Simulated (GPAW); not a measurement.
# Near-edge structure at the Zr L₃ edge of ZrIr (Pm-3m)

Aim: the near-edge shape at the Zr L₃ edge of ZrIr (Pm-3m), and what the core hole does to it.

Calculated with GPAW 26.7.0; X-ray absorption from dipole matrix elements to empty bands, plane-wave PAW LDA, without spin-orbit coupling.

Report form: the programs' logs are mostly left out.

## (1) The structure

The structure is cubic, space group Pm-3m (No. 221). Conventional cell: a = 3.318 Å, b = 3.318 Å, c = 3.318 Å, α = 90.00°, β = 90.00°, γ = 90.00°. Nearest to Ir lie 8 Zr at 2.87 Å. Nearest to Zr lie 8 Ir at 2.87 Å. Farther neighbours are not listed.

Structure file:

```xyz
2
Lattice="3.3180 0.0000 0.0000 0.0000 3.3180 0.0000 0.0000 0.0000 3.3180" Properties=species:S:1:pos:R:3 pbc="T T T"
Ir    0.0000    0.0000    0.0000
Zr    1.6590    1.6590    1.6590
```

## (2) Ground state of the crystal

A plain self-consistent run shows whether there is a gap, which decides the set-up of the core-hole run.

scf.py

```python
import numpy as np
from ase import Atoms
from ase.parallel import parprint, paropen
from gpaw import GPAW, PW, FermiDirac, Mixer, MixerDif, setup_paths
from gpaw.test import gen
setup_paths.insert(0, '.')
gen('Zr', name='nch2p', xcname='LDA', corehole=(2, 1, 0), write_xml=True)
from gpaw.mpi import world
world.barrier()

atoms = Atoms('IrZr',
    cell=[[3.318, 0, 0],
     [0, 3.318, 0],
     [0, 0, 3.318]],
    scaled_positions=[[0, 0, 0],
     [0.5, 0.5, 0.5]],
    pbc=True)
atoms.calc = calc = GPAW(legacy_gpaw=True, mode=PW(430, force_complex_dtype=True), xc='LDA', setups={1: 'nch2p'},
    kpts={'size': (8, 8, 8), 'gamma': True}, occupations=FermiDirac(0.05),
    charge=0, mixer=Mixer(0.1, 5, 50), maxiter=150,
    convergence={'density': 0.0001, 'eigenstates': 1e-6}, txt='scf.txt')
energy = atoms.get_potential_energy() + calc.get_reference_energy()
ef = calc.get_fermi_level()
out = dict(energy=energy, fermi=ef, forces=atoms.get_forces().tolist())
parprint(f'all-electron energy {energy:.4f} eV, Fermi level {ef:.4f} eV')
ev = np.array([[calc.get_eigenvalues(k, s) for k in range(len(calc.get_ibz_k_points()))] for s in range(calc.get_number_of_spins())])
out['homo'], out['lumo'], out['counts'] = ev[ev < ef].max(), ev[ev > ef].min(), sorted(set((ev < ef).sum((0, 2)).tolist()))
out['filled'] = (ev[:, 0] < ef).sum(1).tolist()
import json
with paropen('out.json', 'w') as f:
    json.dump(out, f)
```

Command:

```
$ OMP_NUM_THREADS=1 mpirun -n 4 gpaw python scf.py
```

It took 3.7 s on 4 MPI ranks of Intel Xeon 6975P-C (Granite Rapids), shared host; peak memory 0.17 GiB; 14 s of CPU time.

The mesh shows no gap, so the system is treated as a metal and the core electron is put at the Fermi level (neutral cell).

## (3) Spectrum without a core hole, Zr atom 2

Without a hole the spectrum is the empty density of states of the right symmetry on the absorber, weighted by matrix elements. It needs only the small cell and serves as the baseline. The data set with a hole of occupation 0 only carries the core orbital.

The absorber has 8 Ir at 2.87 Å and 6 Zr at 3.32 Å (cube and octahedron, as in bcc, site symmetry m-3m).

xas.py

```python
import numpy as np
from ase import Atoms
from ase.parallel import parprint, paropen
from gpaw import GPAW, PW, FermiDirac, Mixer, MixerDif, setup_paths
from gpaw.test import gen
setup_paths.insert(0, '.')
gen('Zr', name='nch2p', xcname='LDA', corehole=(2, 1, 0), write_xml=True)
from gpaw.mpi import world
world.barrier()

atoms = Atoms('IrZr',
    cell=[[3.318, 0, 0],
     [0, 3.318, 0],
     [0, 0, 3.318]],
    scaled_positions=[[0, 0, 0],
     [0.5, 0.5, 0.5]],
    pbc=True)
atoms.calc = calc = GPAW(legacy_gpaw=True, mode=PW(430, force_complex_dtype=True), xc='LDA', setups={1: 'nch2p'},
    kpts={'size': (10, 10, 10), 'gamma': True}, occupations=FermiDirac(0.1),
    charge=0, mixer=Mixer(0.1, 5, 50), maxiter=150,
    convergence={'density': 0.0001, 'eigenstates': 1e-6}, txt='scf.txt')
energy = atoms.get_potential_energy() + calc.get_reference_energy()
ef = calc.get_fermi_level()
out = dict(energy=energy, fermi=ef, forces=atoms.get_forces().tolist())
parprint(f'all-electron energy {energy:.4f} eV, Fermi level {ef:.4f} eV')
ev = np.array([[calc.get_eigenvalues(k, s) for k in range(len(calc.get_ibz_k_points()))] for s in range(calc.get_number_of_spins())])
out['homo'], out['lumo'], out['counts'] = ev[ev < ef].max(), ev[ev > ef].min(), sorted(set((ev < ef).sum((0, 2)).tolist()))
out['filled'] = (ev[:, 0] < ef).sum(1).tolist()

from ase.units import Ha
from gpaw.xas import dipole_matrix_elements
nb = int(calc.get_number_of_electrons() / 2) + 35
top = nb
nscf = calc.fixed_density(kpts={'size': (8, 8, 8), 'gamma': True},
    convergence={'eigenstates': 1.0}, txt='nscf.txt')
nscf.diagonalize_full_hamiltonian(nbands=nb)
cell = atoms.cell.array
ops = [cell.T @ U.T @ np.linalg.inv(cell.T) for U in nscf.wfs.kd.symmetry.op_scc]
E = np.arange(-25, 34, 0.1)
fwhm = np.interp(E, [4, 25], [1.57, 3.5])
Y, X, zero, highest = 0, 0, 1e9, 1e9
for spin in range(nscf.get_number_of_spins()):
    wfs = nscf.wfs
    mine = wfs.bd.get_slice()  # this rank's bands
    A = dipole_matrix_elements(wfs.setups[1])
    eps = np.zeros((wfs.kd.nibzkpts, nb))
    d = np.zeros((3, A.shape[1], wfs.kd.nibzkpts, nb), complex)
    for kpt in wfs.kpt_u:
        if kpt.s == spin and 1 in kpt.P_ani:
            eps[kpt.k, mine] = kpt.eps_n * Ha
            d[:, :, kpt.k, mine] = (kpt.weight * wfs.nspins / 2) ** 0.5 * np.inner(A, kpt.P_ani[1])
    world.sum(eps)
    world.sum(d)
    T = np.einsum('amkn,bmkn->abkn', d, d.conj()).real
    T = sum(np.einsum('ai,ijkn,bj->abkn', R, T, R) for R in ops) / len(ops)
    empty = eps > ef
    zero, highest = min(zero, eps[empty].min()), min(highest, eps[:, top - 1].min())
    lines = [(eps, T, empty)] if spin == 0 else lines + [(eps, T, empty)]
for eps, T, empty in lines:
    f = np.einsum('aakn->akn', T).reshape(3, -1)
    x = eps.ravel() - zero
    w = np.interp(x, E, fwhm) / 2.35482
    g = np.exp(-0.5 * ((E[:, None] - x) / w) ** 2) / (w * (2 * np.pi) ** 0.5)
    Y = Y + (f * empty.ravel()) @ g.T
    X = X + (f * ~empty.ravel()) @ g.T
out.update(E=E.round(2).tolist(), xas=Y.tolist(), xes=X.tolist(), zero=zero, valid=highest - zero, nk=len(eps), nb=nb)
for i in range(0, len(E), 10):
    parprint(f'{E[i]:7.2f}', *(f'{v:10.3e}' for v in Y[:, i]))
import json
with paropen('out.json', 'w') as f:
    json.dump(out, f)
```

Command:

```
$ OMP_NUM_THREADS=1 mpirun -n 4 gpaw python xas.py
```

Wall time 12 s (4 MPI ranks); peak memory 0.25 GiB; 49 s of CPU time.

The Zr L₃ spectrum, Zr atom 2, no core hole (energy from the lowest empty level; intensity scaled to a mean of 1 over the first 20 eV):

| E (eV) | intensity |
| --- | --- |
| -2.0 | 0.00 |
| -1.5 | 0.02 |
| -1.0 | 0.12 |
| -0.5 | 0.42 |
| 0.0 | 1.00 |
| 0.5 | 1.68 |
| 1.0 | 2.14 |
| 1.5 | 2.15 |
| 2.0 | 1.91 |
| 2.5 | 1.84 |
| 3.0 | 2.13 |
| 3.5 | 2.42 |
| 4.0 | 2.32 |
| 4.5 | 1.88 |
| 5.0 | 1.43 |
| 5.5 | 1.11 |
| 6.0 | 0.90 |
| 6.5 | 0.77 |
| 7.0 | 0.69 |
| 7.5 | 0.67 |
| 8.0 | 0.68 |
| 8.5 | 0.68 |
| 9.0 | 0.66 |
| 9.5 | 0.64 |
| 10.0 | 0.65 |
| 10.5 | 0.69 |
| 11.0 | 0.75 |
| 11.5 | 0.79 |
| 12.0 | 0.79 |
| 12.5 | 0.75 |
| 13.0 | 0.68 |
| 13.5 | 0.62 |
| 14.0 | 0.56 |
| 14.5 | 0.51 |
| 15.0 | 0.47 |
| 15.5 | 0.45 |
| 16.0 | 0.44 |
| 16.5 | 0.47 |
| 17.0 | 0.52 |
| 17.5 | 0.59 |
| 18.0 | 0.66 |
| 18.5 | 0.68 |
| 19.0 | 0.67 |
| 19.5 | 0.61 |
| 20.0 | 0.55 |
| 20.5 | 0.51 |
| 21.0 | 0.49 |
| 21.5 | 0.49 |
| 22.0 | 0.49 |
| 22.5 | 0.50 |
| 23.0 | 0.50 |
| 23.5 | 0.50 |
| 24.0 | 0.50 |
| 24.5 | 0.52 |
| 25.0 | 0.54 |
| 25.5 | 0.57 |
| 26.0 | 0.58 |
| 26.5 | 0.58 |
| 27.0 | 0.57 |
| 27.5 | 0.55 |
| 28.0 | 0.54 |
| 28.5 | 0.54 |
| 29.0 | 0.55 |
| 29.5 | 0.57 |
| 30.0 | 0.60 |
| 30.5 | 0.61 |
| 31.0 | 0.61 |
| 31.5 | 0.60 |
| 32.0 | 0.58 |

Main maxima below 30 eV (height): 1.2 eV (2.20), 3.6 eV (2.45), 11.8 eV (0.80) and 18.6 eV (0.69). At an L edge the dipole rule selects empty d (and weakly s) states on the absorber, and the strong line at the onset measures the empty part of its d band.

The same matrix elements for filled bands give the Zr L₃ emission of Zr atom 2 (ground-state approximation; energy from the lowest empty level, largest value 1):

| E (eV) | emission |
| --- | --- |
| -24.00 | 0.00 |
| -23.25 | 0.00 |
| -22.50 | 0.00 |
| -21.75 | 0.00 |
| -21.00 | 0.00 |
| -20.25 | 0.00 |
| -19.50 | 0.00 |
| -18.75 | 0.00 |
| -18.00 | 0.00 |
| -17.25 | 0.00 |
| -16.50 | 0.00 |
| -15.75 | 0.00 |
| -15.00 | 0.00 |
| -14.25 | 0.00 |
| -13.50 | 0.00 |
| -12.75 | 0.00 |
| -12.00 | 0.00 |
| -11.25 | 0.00 |
| -10.50 | 0.00 |
| -9.75 | 0.00 |
| -9.00 | 0.00 |
| -8.25 | 0.01 |
| -7.50 | 0.02 |
| -6.75 | 0.06 |
| -6.00 | 0.20 |
| -5.25 | 0.46 |
| -4.50 | 0.75 |
| -3.75 | 0.97 |
| -3.00 | 0.96 |
| -2.25 | 0.69 |
| -1.50 | 0.47 |
| -0.75 | 0.44 |
| 0.00 | 0.29 |
| 0.75 | 0.08 |
| 1.50 | 0.01 |
| 2.25 | 0.00 |
| 3.00 | 0.00 |

Emission maxima: -3.4 eV (1.00).

## (4) Supercell without a hole, the energy reference

The photon energy needs a difference of total energies, so the cell and mesh of the coming hole run are first run without a hole.

Edit scf.py of step 2 so:

```diff
@@ -10,11 +10,17 @@
 
-atoms = Atoms('IrZr',
-    cell=[[3.318, 0, 0],
-     [0, 3.318, 0],
-     [0, 0, 3.318]],
+atoms = Atoms('Ir4Zr4',
+    cell=[[3.318, 3.318, 3.318],
+     [-3.318, 3.318, -3.318],
+     [-3.318, -3.318, 3.318]],
     scaled_positions=[[0, 0, 0],
-     [0.5, 0.5, 0.5]],
+     [0, 0.5, 0.5],
+     [0.5, 0, 0.5],
+     [0.5, 0.5, 0],
+     [0.5, 0, 0],
+     [0.5, 0.5, 0.5],
+     [0, 0, 0.5],
+     [0, 0.5, 0]],
     pbc=True)
-atoms.calc = calc = GPAW(legacy_gpaw=True, mode=PW(430, force_complex_dtype=True), xc='LDA', setups={1: 'nch2p'},
-    kpts={'size': (8, 8, 8), 'gamma': True}, occupations=FermiDirac(0.05),
+atoms.calc = calc = GPAW(legacy_gpaw=True, mode=PW(430, force_complex_dtype=True), xc='LDA', setups={4: 'nch2p'},
+    kpts={'size': (5, 5, 5), 'gamma': True}, occupations=FermiDirac(0.1),
     charge=0, mixer=Mixer(0.1, 5, 50), maxiter=150,
```

Command:

```
$ OMP_NUM_THREADS=1 mpirun -n 4 gpaw python scf.py
```

Wall time 20 s (4 MPI ranks); peak memory 0.26 GiB.

Reference energy: -2328077.066 eV with the cores included.

## (5) Spectrum with XCH, Zr atom 2

The holes are 5.7 Å apart. In GPAW the data set carries the hole's charge, so charge=0 means a charged cell and charge=-1 a neutral one. The excited electron is kept in the cell, where it fills the lowest empty states and screens the hole. After the field has converged, empty bands are computed with the density fixed and the dipole matrix elements are summed.

Edit xas.py of step 3 so:

```diff
@@ -6,3 +6,3 @@
 setup_paths.insert(0, '.')
-gen('Zr', name='nch2p', xcname='LDA', corehole=(2, 1, 0), write_xml=True)
+gen('Zr', name='fch2p', xcname='LDA', corehole=(2, 1, 1), write_xml=True)
 from gpaw.mpi import world
@@ -10,12 +10,18 @@
 
-atoms = Atoms('IrZr',
-    cell=[[3.318, 0, 0],
-     [0, 3.318, 0],
-     [0, 0, 3.318]],
+atoms = Atoms('Ir4Zr4',
+    cell=[[3.318, 3.318, 3.318],
+     [-3.318, 3.318, -3.318],
+     [-3.318, -3.318, 3.318]],
     scaled_positions=[[0, 0, 0],
-     [0.5, 0.5, 0.5]],
+     [0, 0.5, 0.5],
+     [0.5, 0, 0.5],
+     [0.5, 0.5, 0],
+     [0.5, 0, 0],
+     [0.5, 0.5, 0.5],
+     [0, 0, 0.5],
+     [0, 0.5, 0]],
     pbc=True)
-atoms.calc = calc = GPAW(legacy_gpaw=True, mode=PW(430, force_complex_dtype=True), xc='LDA', setups={1: 'nch2p'},
-    kpts={'size': (10, 10, 10), 'gamma': True}, occupations=FermiDirac(0.1),
-    charge=0, mixer=Mixer(0.1, 5, 50), maxiter=150,
+atoms.calc = calc = GPAW(legacy_gpaw=True, mode=PW(430, force_complex_dtype=True), xc='LDA', setups={4: 'fch2p'},
+    kpts={'size': (5, 5, 5), 'gamma': True}, occupations=FermiDirac(0.1),
+    charge=-1, mixer=Mixer(0.1, 5, 50), maxiter=150,
     convergence={'density': 0.0001, 'eigenstates': 1e-6}, txt='scf.txt')
@@ -31,10 +37,9 @@
 from gpaw.xas import dipole_matrix_elements
-nb = int(calc.get_number_of_electrons() / 2) + 35
-top = nb
-nscf = calc.fixed_density(kpts={'size': (8, 8, 8), 'gamma': True},
-    convergence={'eigenstates': 1.0}, txt='nscf.txt')
-nscf.diagonalize_full_hamiltonian(nbands=nb)
+nb = int(calc.get_number_of_electrons() / 2) + 130
+top, nb = nb, nb + 8 + nb // 12
+nscf = calc.fixed_density(kpts={'size': (6, 6, 6), 'gamma': True}, nbands=nb,
+    convergence={'bands': top, 'eigenstates': 5e-3}, maxiter=60, txt='nscf.txt')
 cell = atoms.cell.array
 ops = [cell.T @ U.T @ np.linalg.inv(cell.T) for U in nscf.wfs.kd.symmetry.op_scc]
-E = np.arange(-25, 34, 0.1)
+E = np.arange(-6, 34, 0.1)
 fwhm = np.interp(E, [4, 25], [1.57, 3.5])
@@ -44,3 +49,3 @@
     mine = wfs.bd.get_slice()  # this rank's bands
-    A = dipole_matrix_elements(wfs.setups[1])
+    A = dipole_matrix_elements(wfs.setups[4])
     eps = np.zeros((wfs.kd.nibzkpts, nb))
@@ -48,5 +53,5 @@
     for kpt in wfs.kpt_u:
-        if kpt.s == spin and 1 in kpt.P_ani:
+        if kpt.s == spin and 4 in kpt.P_ani:
             eps[kpt.k, mine] = kpt.eps_n * Ha
-            d[:, :, kpt.k, mine] = (kpt.weight * wfs.nspins / 2) ** 0.5 * np.inner(A, kpt.P_ani[1])
+            d[:, :, kpt.k, mine] = (kpt.weight * wfs.nspins / 2) ** 0.5 * np.inner(A, kpt.P_ani[4])
     world.sum(eps)
```

Command:

```
$ OMP_NUM_THREADS=1 mpirun -n 4 gpaw python xas.py
```

The job ended after 91 s (4 MPI ranks; peak memory 0.44 GiB).

The Zr L₃ spectrum, Zr atom 2, excited-electron core hole (neutral cell) (energy from the lowest empty level; intensity scaled to a mean of 1 over the first 20 eV):

| E (eV) | intensity |
| --- | --- |
| -2.0 | 0.01 |
| -1.4 | 0.09 |
| -0.8 | 0.58 |
| -0.2 | 1.87 |
| 0.4 | 3.16 |
| 1.0 | 3.04 |
| 1.6 | 2.21 |
| 2.2 | 2.17 |
| 2.8 | 2.70 |
| 3.4 | 2.50 |
| 4.0 | 1.59 |
| 4.6 | 0.98 |
| 5.2 | 0.78 |
| 5.8 | 0.66 |
| 6.4 | 0.58 |
| 7.0 | 0.56 |
| 7.6 | 0.56 |
| 8.2 | 0.57 |
| 8.8 | 0.56 |
| 9.4 | 0.57 |
| 10.0 | 0.62 |
| 10.6 | 0.71 |
| 11.2 | 0.75 |
| 11.8 | 0.72 |
| 12.4 | 0.65 |
| 13.0 | 0.58 |
| 13.6 | 0.53 |
| 14.2 | 0.49 |
| 14.8 | 0.46 |
| 15.4 | 0.45 |
| 16.0 | 0.45 |
| 16.6 | 0.48 |
| 17.2 | 0.55 |
| 17.8 | 0.62 |
| 18.4 | 0.64 |
| 19.0 | 0.61 |
| 19.6 | 0.54 |
| 20.2 | 0.48 |
| 20.8 | 0.47 |
| 21.4 | 0.47 |
| 22.0 | 0.49 |
| 22.6 | 0.50 |
| 23.2 | 0.51 |
| 23.8 | 0.52 |
| 24.4 | 0.53 |
| 25.0 | 0.56 |
| 25.6 | 0.57 |
| 26.2 | 0.57 |
| 26.8 | 0.55 |
| 27.4 | 0.53 |
| 28.0 | 0.52 |
| 28.6 | 0.54 |
| 29.2 | 0.56 |
| 29.8 | 0.59 |
| 30.4 | 0.60 |
| 31.0 | 0.59 |
| 31.6 | 0.57 |

Main maxima below 30 eV (height): 0.6 eV (3.30), 3.0 eV (2.75), 11.2 eV (0.75) and 18.4 eV (0.64). 

## (6) Spectrum with FCH, Zr atom 2

The holes are 5.7 Å apart. In GPAW the data set carries the hole's charge, so charge=0 means a charged cell and charge=-1 a neutral one. The excited electron is left out and a uniform background balances the charge. After the field has converged, empty bands are computed with the density fixed and the dipole matrix elements are summed.

Changed against the first core-hole run: core hole to FCH.

Edit xas.py of step 5 so:

```diff
@@ -25,3 +25,3 @@
     kpts={'size': (5, 5, 5), 'gamma': True}, occupations=FermiDirac(0.1),
-    charge=-1, mixer=Mixer(0.1, 5, 50), maxiter=150,
+    charge=0, mixer=Mixer(0.1, 5, 50), maxiter=150,
     convergence={'density': 0.0001, 'eigenstates': 1e-6}, txt='scf.txt')
```

It took 67 s on 4 MPI ranks; peak memory 0.44 GiB; 4.4 min of CPU time.

| E (eV) | first run | this run |
| --- | --- | --- |
| -2.0 | 0.01 | 0.01 |
| -1.0 | 0.34 | 0.37 |
| 0.0 | 2.39 | 2.56 |
| 1.0 | 3.04 | 3.23 |
| 2.0 | 2.07 | 2.03 |
| 3.0 | 2.75 | 2.68 |
| 4.0 | 1.59 | 1.64 |
| 5.0 | 0.83 | 0.81 |
| 6.0 | 0.63 | 0.62 |
| 7.0 | 0.56 | 0.54 |
| 8.0 | 0.57 | 0.55 |
| 9.0 | 0.56 | 0.55 |
| 10.0 | 0.62 | 0.59 |
| 11.0 | 0.74 | 0.72 |
| 12.0 | 0.70 | 0.70 |
| 13.0 | 0.58 | 0.58 |
| 14.0 | 0.50 | 0.50 |
| 15.0 | 0.46 | 0.45 |
| 16.0 | 0.45 | 0.44 |
| 17.0 | 0.53 | 0.50 |
| 18.0 | 0.63 | 0.61 |
| 19.0 | 0.61 | 0.61 |
| 20.0 | 0.50 | 0.50 |
| 21.0 | 0.47 | 0.46 |
| 22.0 | 0.49 | 0.48 |
| 23.0 | 0.51 | 0.50 |
| 24.0 | 0.52 | 0.51 |
| 25.0 | 0.56 | 0.54 |
| 26.0 | 0.57 | 0.56 |
| 27.0 | 0.55 | 0.54 |
| 28.0 | 0.52 | 0.52 |
| 29.0 | 0.55 | 0.54 |
| 30.0 | 0.59 | 0.58 |
| 31.0 | 0.59 | 0.58 |
| 32.0 | 0.55 | 0.54 |

Against the first run the r.m.s. difference is 5 %. The highest intensity below 24 eV goes from 0.6 eV (3.30) to 0.6 eV (3.51).

The photon energy of the zero moves by -0.05 eV.

## (7) What the core hole does

Both curves are counted from their own zero, so only the shift of weight within the empty states shows.

| E (eV) | no hole | XCH |
| --- | --- | --- |
| -2.0 | 0.00 | 0.01 |
| -1.0 | 0.12 | 0.34 |
| 0.0 | 1.00 | 2.39 |
| 1.0 | 2.14 | 3.04 |
| 2.0 | 1.91 | 2.07 |
| 3.0 | 2.13 | 2.75 |
| 4.0 | 2.32 | 1.59 |
| 5.0 | 1.43 | 0.83 |
| 6.0 | 0.90 | 0.63 |
| 7.0 | 0.69 | 0.56 |
| 8.0 | 0.68 | 0.57 |
| 9.0 | 0.66 | 0.56 |
| 10.0 | 0.65 | 0.62 |
| 11.0 | 0.75 | 0.74 |
| 12.0 | 0.79 | 0.70 |
| 13.0 | 0.68 | 0.58 |
| 14.0 | 0.56 | 0.50 |
| 15.0 | 0.47 | 0.46 |
| 16.0 | 0.44 | 0.45 |
| 17.0 | 0.52 | 0.53 |
| 18.0 | 0.66 | 0.63 |
| 19.0 | 0.67 | 0.61 |
| 20.0 | 0.55 | 0.50 |
| 21.0 | 0.49 | 0.47 |
| 22.0 | 0.49 | 0.49 |
| 23.0 | 0.50 | 0.51 |
| 24.0 | 0.50 | 0.52 |
| 25.0 | 0.54 | 0.56 |
| 26.0 | 0.58 | 0.57 |
| 27.0 | 0.57 | 0.55 |
| 28.0 | 0.54 | 0.52 |
| 29.0 | 0.55 | 0.55 |
| 30.0 | 0.60 | 0.59 |
| 31.0 | 0.61 | 0.59 |
| 32.0 | 0.58 | 0.55 |

With each curve scaled to its own mean, the area from −2 to 6 eV with the hole is 13.3 against 11.5, and the centre of weight from −1 to 20 eV moves by -0.9 eV: the hole pulls the absorber's empty states down.

## (8) Results

```yaml
absorber_and_edge: Zr L₃, atom 2 of the ground-state input (counted from 1)
surroundings: 8 Ir at 2.87 Å and 6 Zr at 3.32 Å (cube and octahedron, as in bcc, site symmetry m-3m)
highest_intensity_below_24_ev: 0.6 eV above the zero, height 3.30
```

What this shows: The Zr L₃ edge of atom 2, with 8 Ir at 2.87 Å and 6 Zr at 3.32 Å (cube and octahedron, as in bcc, site symmetry m-3m), has its highest intensity of the first 24 eV at 0.6 eV above the zero, 3.3 times the mean level of the first 20 eV (Gaussian full width 1.57 eV up to 4 eV, rising linearly to 3.5 eV at 25 eV). With each curve scaled to its own mean, the area from −2 to 6 eV with the hole is 13.3 against 11.5, and the centre of weight from −1 to 20 eV moves by -0.9 eV: the hole pulls the absorber's empty states down. Changing the core hole to FCH alters the shape by 5 % r.m.s., so the result is insensitive to this choice. Only the L₃ part is meant: spin–orbit coupling of the core level isn't computed and the L₂ copy isn't added. The script folds with a Gaussian, whereas the core hole's own line is a Lorentzian, so the onset is too steep and the first peak too high. The holes are only 5.7 Å apart, so the shape is probably not converged with cell size; no larger cell was run here. The structure is a published determination, not relaxed.

[Logs are printed without paths, hosts, clocks, repeated set-up lines and the standing remarks that a program may print on its own settings, such as how far it seeks lower states.]

[Hosts, paths, dates, database ids (printed as entryN), source tags and the programs' standing remarks are cut or masked in the printed files.]

[Lists of maxima count a maximum above −3 eV only where it reaches 4 % of the highest in the window and stands out from its surroundings by 2 % of it (1.5 % where it reaches 55 %); shoulders and weaker maxima are passed over, and of the rest the first, up to two pre-edge ones and the few strongest are named.]
